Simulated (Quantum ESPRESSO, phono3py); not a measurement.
# Phonon transport in KI (Fm-3m) with pw.x and phono3py, part 4 of 11

Wanted: κ(T) of KI with its sensitivity to mesh, solver and scattering.

Measurements to reproduce:
- thermal conductivity 2.6 W/m/K near room temperature (given in “Combining the AFLOW GIBBS and Elastic Libraries to efficiently and robustly screen thermo-mechanical properties of solids”, 2017, arXiv:1611.05714)
- thermal conductivity 2.6 W/m/K near room temperature (given in “Predicting the lattice thermal conductivity of solids by solving the Boltzmann transport equation: AFLOW - AAPL an automated, accurate and efficient framework”, 2017, arXiv:1611.05481)

Quantum ESPRESSO 7.5 and phono3py 4.10.0; DFT PBE, scalar-relativistic, plane waves, GBRV ultrasoft pseudopotentials.

So far. Step 3 (Finding the static equilibrium): After the last step pw.x solved the final cell once more on a basis chosen for it, which moves the energy without moving the atoms. Step 4 (Self-consistent run): On a basis chosen for the relaxed cell the pressure is 0.02 GPa, small enough for phonons. The relaxed cell has a = 7.085 Å (conventional setting).

## (5) Zone-centre response

In a polar crystal the Born charges and ε∞ give the long-range dipole term that a finite supercell misses. They are those of this k-mesh and were not tested on a denser one; where the gap is small they converge slowly, and the LO modes with them.

ph.in reads:

```
phonons
 &inputph
    prefix='x',
    outdir='./tmp',
    fildyn='x.dyn',
    tr2_ph=1.0d-18,
    epsil=.true.,
 /
0.000000000 0.000000000 0.000000000
```

scf.in reads:

```
 &control
    calculation='scf',
    prefix='x',
    outdir='./tmp',
    pseudo_dir='./pseudo',
    tprnfor=.true.,
    tstress=.true.,
 /
 &system
    ibrav=0,
    nat=2,
    ntyp=2,
    ecutwfc=40.0,
    ecutrho=240.0,
    occupations='fixed',
    nbnd=10,
 /
 &electrons
    conv_thr=1.0d-12,
    mixing_beta=0.7,
    electron_maxstep=100,
 /
ATOMIC_SPECIES
 K      39.0983  K.upf
 I     126.9045  I.upf
CELL_PARAMETERS angstrom
     0.000000000    3.542440749    3.542440749
     3.542440749    0.000000000    3.542440749
     3.542440749    3.542440749    0.000000000
ATOMIC_POSITIONS crystal
 K      0.000000000   0.000000000   0.000000000
 I      0.500000000   0.500000000   0.500000000
K_POINTS automatic
 8 8 8 0 0 0
```

Command:

```bash
$ OMP_NUM_THREADS=1 mpirun -n 8 ph.x -nk 8 -in ph.in > ph.out
```

What it wrote:

```text
[banner, memory and clock lines left out]
Program PHONON v.7.5

     ./tmp/x.save/

     IMPORTANT: XC functional enforced from input :
     Exchange-correlation= PBE
                           (   1   4   3   4   0   0   0)
     Any further DFT definition will be discarded
     Please, verify this is what you really want

     G-vector sticks info

     Check: negative core charge=   -0.000002
     Reading collected, re-writing distributed wavefunctions in ./tmp/

     Number and degeneracy of irreps per q-point
       N         xq(1)         xq(2)         xq(3)   N irreps
       1   0.000000000   0.000000000   0.000000000       2
        3   3

     Calculation of q =    0.0000000   0.0000000   0.0000000

     phonons

     bravais-lattice index     =            0
     lattice parameter (alat)  =       9.4671  a.u.
     unit-cell volume          =     599.9767 (a.u.)^3
     number of atoms/cell      =            2
     number of atomic types    =            2
     kinetic-energy cut-off    =      40.0000  Ry
     charge density cut-off    =     240.0000  Ry
     convergence threshold     =      1.0E-18
     beta                      =       0.7000
     number of iterations used =            4
     Exchange-correlation= PBE
                           (   1   4   3   4   0   0   0)

     celldm(1)=    9.46709  celldm(2)=    0.00000  celldm(3)=    0.00000
     celldm(4)=    0.00000  celldm(5)=    0.00000  celldm(6)=    0.00000

     crystal axes: (cart. coord. in units of alat)
               a(1) = (  0.0000  0.7071  0.7071 )
               a(2) = (  0.7071  0.0000  0.7071 )
               a(3) = (  0.7071  0.7071  0.0000 )

     reciprocal axes: (cart. coord. in units 2 pi/alat)
               b(1) = ( -0.7071  0.7071  0.7071 )
               b(2) = (  0.7071 -0.7071  0.7071 )
               b(3) = (  0.7071  0.7071 -0.7071 )

     Atoms inside the unit cell:

     Cartesian axes

     site n.  atom      mass           positions (alat units)
        1  K      39.0983   tau(    1) = (    0.00000    0.00000    0.00000  )
        2  I     126.9045   tau(    2) = (    0.70711    0.70711    0.70711  )

     Computing dynamical matrix for
                    q = (   0.0000000   0.0000000   0.0000000 )

     49 Sym.Ops. (with q -> -q+G )

     G cutoff =  544.8594  (  37509 G-vectors)     FFT grid: ( 48, 48, 48)
     G cutoff =  363.2396  (  20395 G-vectors)  smooth grid: ( 40, 40, 40)
     number of k points=    29
                       cart. coord. in units 2pi/alat
        k(    1) = (   0.0000000   0.0000000   0.0000000), wk =   0.0039062
        k(    2) = (   0.0883883   0.0883883  -0.0883883), wk =   0.0312500
        k(    3) = (   0.1767767   0.1767767  -0.1767767), wk =   0.0312500
        k(    4) = (   0.2651650   0.2651650  -0.2651650), wk =   0.0312500
        k(    5) = (  -0.3535534  -0.3535534   0.3535534), wk =   0.0156250
        k(    6) = (   0.1767767   0.0000000   0.0000000), wk =   0.0234375
        k(    7) = (   0.2651650   0.0883883  -0.0883883), wk =   0.0937500
        k(    8) = (   0.3535534   0.1767767  -0.1767767), wk =   0.0937500
        k(    9) = (  -0.2651650  -0.4419417   0.4419417), wk =   0.0937500
        k(   10) = (  -0.1767767  -0.3535534   0.3535534), wk =   0.0937500
        k(   11) = (  -0.0883883  -0.2651650   0.2651650), wk =   0.0937500
        k(   12) = (   0.0000000  -0.1767767   0.1767767), wk =   0.0468750
        k(   13) = (   0.3535534   0.0000000   0.0000000), wk =   0.0234375
        k(   14) = (   0.4419417   0.0883883  -0.0883883), wk =   0.0937500
        k(   15) = (  -0.1767767  -0.5303301   0.5303301), wk =   0.0937500
        k(   16) = (  -0.0883883  -0.4419417   0.4419417), wk =   0.0937500
[...]
k(   22) = (   0.3535534   0.1767767   0.0000000), wk =   0.0937500
        k(   23) = (  -0.2651650  -0.4419417   0.6187184), wk =   0.1875000
        k(   24) = (  -0.1767767  -0.3535534   0.5303301), wk =   0.0937500
        k(   25) = (  -0.1767767  -0.5303301   0.7071068), wk =   0.0937500
        k(   26) = (  -0.0883883  -0.4419417   0.6187184), wk =   0.1875000
        k(   27) = (   0.0000000  -0.3535534   0.5303301), wk =   0.0937500
        k(   28) = (  -0.7071068   0.1767767  -0.0000000), wk =   0.0468750
        k(   29) = (  -0.7071068   0.3535534   0.0000000), wk =   0.0234375

     PseudoPot. # 1 for K  read from file:
     ./pseudo/K.upf
     Pseudo is Ultrasoft + core correction, Zval =  9.0
     Using radial grid of  841 points,  6 beta functions with:
                l(1) =   0
                l(2) =   0
                l(3) =   1
                l(4) =   1
                l(5) =   2
                l(6) =   2
     Q(r) pseudized with  6 coefficients,  rinner =    1.500   1.500   1.500
                                                       1.500   1.500

     PseudoPot. # 2 for I  read from file:
     ./pseudo/I.upf
     Pseudo is Ultrasoft + core correction, Zval =  7.0
     Using radial grid of  893 points,  6 beta functions with:
                l(1) =   0
                l(2) =   0
                l(3) =   1
                l(4) =   1
                l(5) =   2
                l(6) =   2
     Q(r) pseudized with  8 coefficients,  rinner =    1.500   1.500   1.500
                                                       1.500   1.500

     Mode symmetry, O_h (m-3m)  point group:

     Electric field:
     Dielectric constant
     Born effective charges as d Force / d E

     Atomic displacements:
     There are    2 irreducible representations

     Representation     1      3 modes -  To be done

     Representation     2      3 modes -  To be done

     Alpha used in Ewald sum =   2.4000

     Electric Fields Calculation

      thresh= 1.000E-02 alpha_mix =  0.700 |ddv_scf|^2 =  1.817E-07

      thresh= 4.263E-05 alpha_mix =  0.700 |ddv_scf|^2 =  1.954E-08

      thresh= 1.398E-05 alpha_mix =  0.700 |ddv_scf|^2 =  1.494E-09

      thresh= 3.865E-06 alpha_mix =  0.700 |ddv_scf|^2 =  2.712E-11

      thresh= 5.208E-07 alpha_mix =  0.700 |ddv_scf|^2 =  4.134E-13

      thresh= 6.429E-08 alpha_mix =  0.700 |ddv_scf|^2 =  2.113E-15

      thresh= 4.597E-09 alpha_mix =  0.700 |ddv_scf|^2 =  1.810E-16

      thresh= 1.345E-09 alpha_mix =  0.700 |ddv_scf|^2 =  1.035E-18

      thresh= 1.017E-10 alpha_mix =  0.700 |ddv_scf|^2 =  1.313E-20

     End of electric fields calculation

          Dielectric constant in cartesian axis

          (       2.863543039       0.000000000       0.000000000 )
          (       0.000000000       2.863543039       0.000000000 )
          (       0.000000000       0.000000000       2.863543039 )

          Effective charges (d Force / dE) in cartesian axis without acoustic sum rule applied (asr)

           atom    1  K     Mean Z*:        1.13019
      Ex  (        1.13019       -0.00000        0.00000 )
      Ey  (       -0.00000        1.13019       -0.00000 )
      Ez  (        0.00000       -0.00000        1.13019 )
           atom    2  I     Mean Z*:       -1.14434
      Ex  (       -1.14434        0.00000        0.00000 )
      Ey  (        0.00000       -1.14434        0.00000 )
      Ez  (        0.00000       -0.00000       -1.14434 )

          Effective charges Sum: Mean:       -0.01416
             -0.01416        0.00000        0.00000
             -0.00000       -0.01416       -0.00000
              0.00000       -0.00000       -0.01416

          Effective charges (d Force / dE) in cartesian axis with asr applied:
           atom    1  K     Mean Z*:        1.13727
      E*x (        1.13727       -0.00000        0.00000 )
      E*y (       -0.00000        1.13727       -0.00000 )
      E*z (       -0.00000        0.00000        1.13727 )
           atom    2  I     Mean Z*:       -1.13727
      E*x (       -1.13727        0.00000       -0.00000 )
      E*y (        0.00000       -1.13727        0.00000 )
      E*z (        0.00000       -0.00000       -1.13727 )

     Representation #   1 modes #   1   2   3

     Self-consistent Calculation

      thresh= 1.000E-02 alpha_mix =  0.700 |ddv_scf|^2 =  4.941E-08

      thresh= 2.223E-05 alpha_mix =  0.700 |ddv_scf|^2 =  4.483E-09

      thresh= 6.695E-06 alpha_mix =  0.700 |ddv_scf|^2 =  3.050E-10

      thresh= 1.746E-06 alpha_mix =  0.700 |ddv_scf|^2 =  8.021E-12

      thresh= 2.832E-07 alpha_mix =  0.700 |ddv_scf|^2 =  5.102E-13

      thresh= 7.143E-08 alpha_mix =  0.700 |ddv_scf|^2 =  2.320E-15

      thresh= 4.816E-09 alpha_mix =  0.700 |ddv_scf|^2 =  1.636E-16

      thresh= 1.279E-09 alpha_mix =  0.700 |ddv_scf|^2 =  1.089E-18

      thresh= 1.043E-10 alpha_mix =  0.700 |ddv_scf|^2 =  2.237E-20

     End of self-consistent calculation

     Convergence has been achieved

     Representation #   2 modes #   4   5   6

     Self-consistent Calculation

      thresh= 1.000E-02 alpha_mix =  0.700 |ddv_scf|^2 =  3.637E-07

      thresh= 6.030E-05 alpha_mix =  0.700 |ddv_scf|^2 =  5.833E-08

      thresh= 2.415E-05 alpha_mix =  0.700 |ddv_scf|^2 =  2.192E-10

      thresh= 1.481E-06 alpha_mix =  0.700 |ddv_scf|^2 =  1.784E-11

      thresh= 4.223E-07 alpha_mix =  0.700 |ddv_scf|^2 =  3.509E-13

      thresh= 5.923E-08 alpha_mix =  0.700 |ddv_scf|^2 =  1.816E-15

      thresh= 4.261E-09 alpha_mix =  0.700 |ddv_scf|^2 =  1.280E-16

      thresh= 1.131E-09 alpha_mix =  0.700 |ddv_scf|^2 =  5.907E-19

     End of self-consistent calculation

     Convergence has been achieved

     Number of q in the star =    1
     List of q in the star:
          1   0.000000000   0.000000000   0.000000000

          Dielectric constant in cartesian axis

          (       2.863543039       0.000000000       0.000000000 )
          (       0.000000000       2.863543039       0.000000000 )
          (       0.000000000       0.000000000       2.863543039 )

          Effective charges (d Force / dE) in cartesian axis without acoustic sum rule applied (asr)

           atom    1  K     Mean Z*:        1.13019
      Ex  (        1.13019       -0.00000        0.00000 )
      Ey  (       -0.00000        1.13019       -0.00000 )
      Ez  (        0.00000       -0.00000        1.13019 )
           atom    2  I     Mean Z*:       -1.14434
      Ex  (       -1.14434        0.00000        0.00000 )
      Ey  (        0.00000       -1.14434        0.00000 )
      Ez  (        0.00000       -0.00000       -1.14434 )

          Effective charges Sum: Mean:       -0.01416
             -0.01416        0.00000        0.00000
             -0.00000       -0.01416       -0.00000
              0.00000       -0.00000       -0.01416

          Effective charges (d Force / dE) in cartesian axis with asr applied:
           atom    1  K     Mean Z*:        1.13727
      E*x (        1.13727       -0.00000        0.00000 )
      E*y (       -0.00000        1.13727       -0.00000 )
      E*z (       -0.00000        0.00000        1.13727 )
           atom    2  I     Mean Z*:       -1.13727
      E*x (       -1.13727        0.00000       -0.00000 )
      E*y (        0.00000       -1.13727        0.00000 )
      E*z (        0.00000       -0.00000       -1.13727 )

     Diagonalizing the dynamical matrix

     q = (    0.000000000   0.000000000   0.000000000 )

 **************************************************************************
     freq (    1) =       0.031872 [THz] =       1.063151 [cm-1]
     freq (    2) =       0.031872 [THz] =       1.063151 [cm-1]
     freq (    3) =       0.031872 [THz] =       1.063151 [cm-1]
     freq (    4) =       2.918809 [THz] =      97.360987 [cm-1]
     freq (    5) =       2.918809 [THz] =      97.360987 [cm-1]
     freq (    6) =       2.918809 [THz] =      97.360987 [cm-1]
 **************************************************************************

     Mode symmetry, O_h (m-3m)  point group:

     freq (   1-   3) =          1.1  [cm-1]   --> T_1u G_15  G_4- I
     freq (   4-   6) =         97.4  [cm-1]   --> T_1u G_15  G_4- I
```

Wall time 99 s (8 MPI ranks of Arm Neoverse V1, shared host).

Numbers from this step:

```yaml
gamma_frequencies: 1.06, 1.06, 1.06, 97.36, 97.36, 97.36 cm⁻¹ (negative: imaginary)
gamma_symmetry: T_1u G_15 G_4- I, T_1u G_15 G_4- I, T_1u G_15 G_4- I, T_1u G_15 G_4- I, T_1u G_15 G_4- I, T_1u G_15 G_4- I
```

ε∞:

```
2.86 0.00 0.00
0.00 2.86 0.00
0.00 0.00 2.86
```

Born charge (rows field, columns displacement), before the sum rule (e), principal values of the symmetric part by kind of site:

| atom | atoms with these values | low | middle | high | mean |
| --- | --- | --- | --- | --- | --- |
| K1 | 1 | 1.13 | 1.13 | 1.13 | 1.13 |
| I2 | 1 | -1.14 | -1.14 | -1.14 | -1.14 |

In full for K1:

```
1.13 0.00 0.00
0.00 1.13 0.00
0.00 0.00 1.13
```

The Born charges sum to zero within 0.014 e; the rest is removed before use. Acoustic frequencies in this log differ from zero by the error of the sum rule, which ph.x does not impose.

(Continued in part 5 of 11.)

[Logs are printed without paths, hosts, clocks, repeated set-up lines and the standing remarks that a program may print on its own settings, such as how far it seeks lower states.]

[Hosts, paths, dates, database ids (printed as entryN), source tags and the programs' standing remarks are cut or masked in the printed files.]

[A step with changed settings may run another functional than the one named; its input shows which.]

[Of the runs on displaced cells, only some may be shown.]
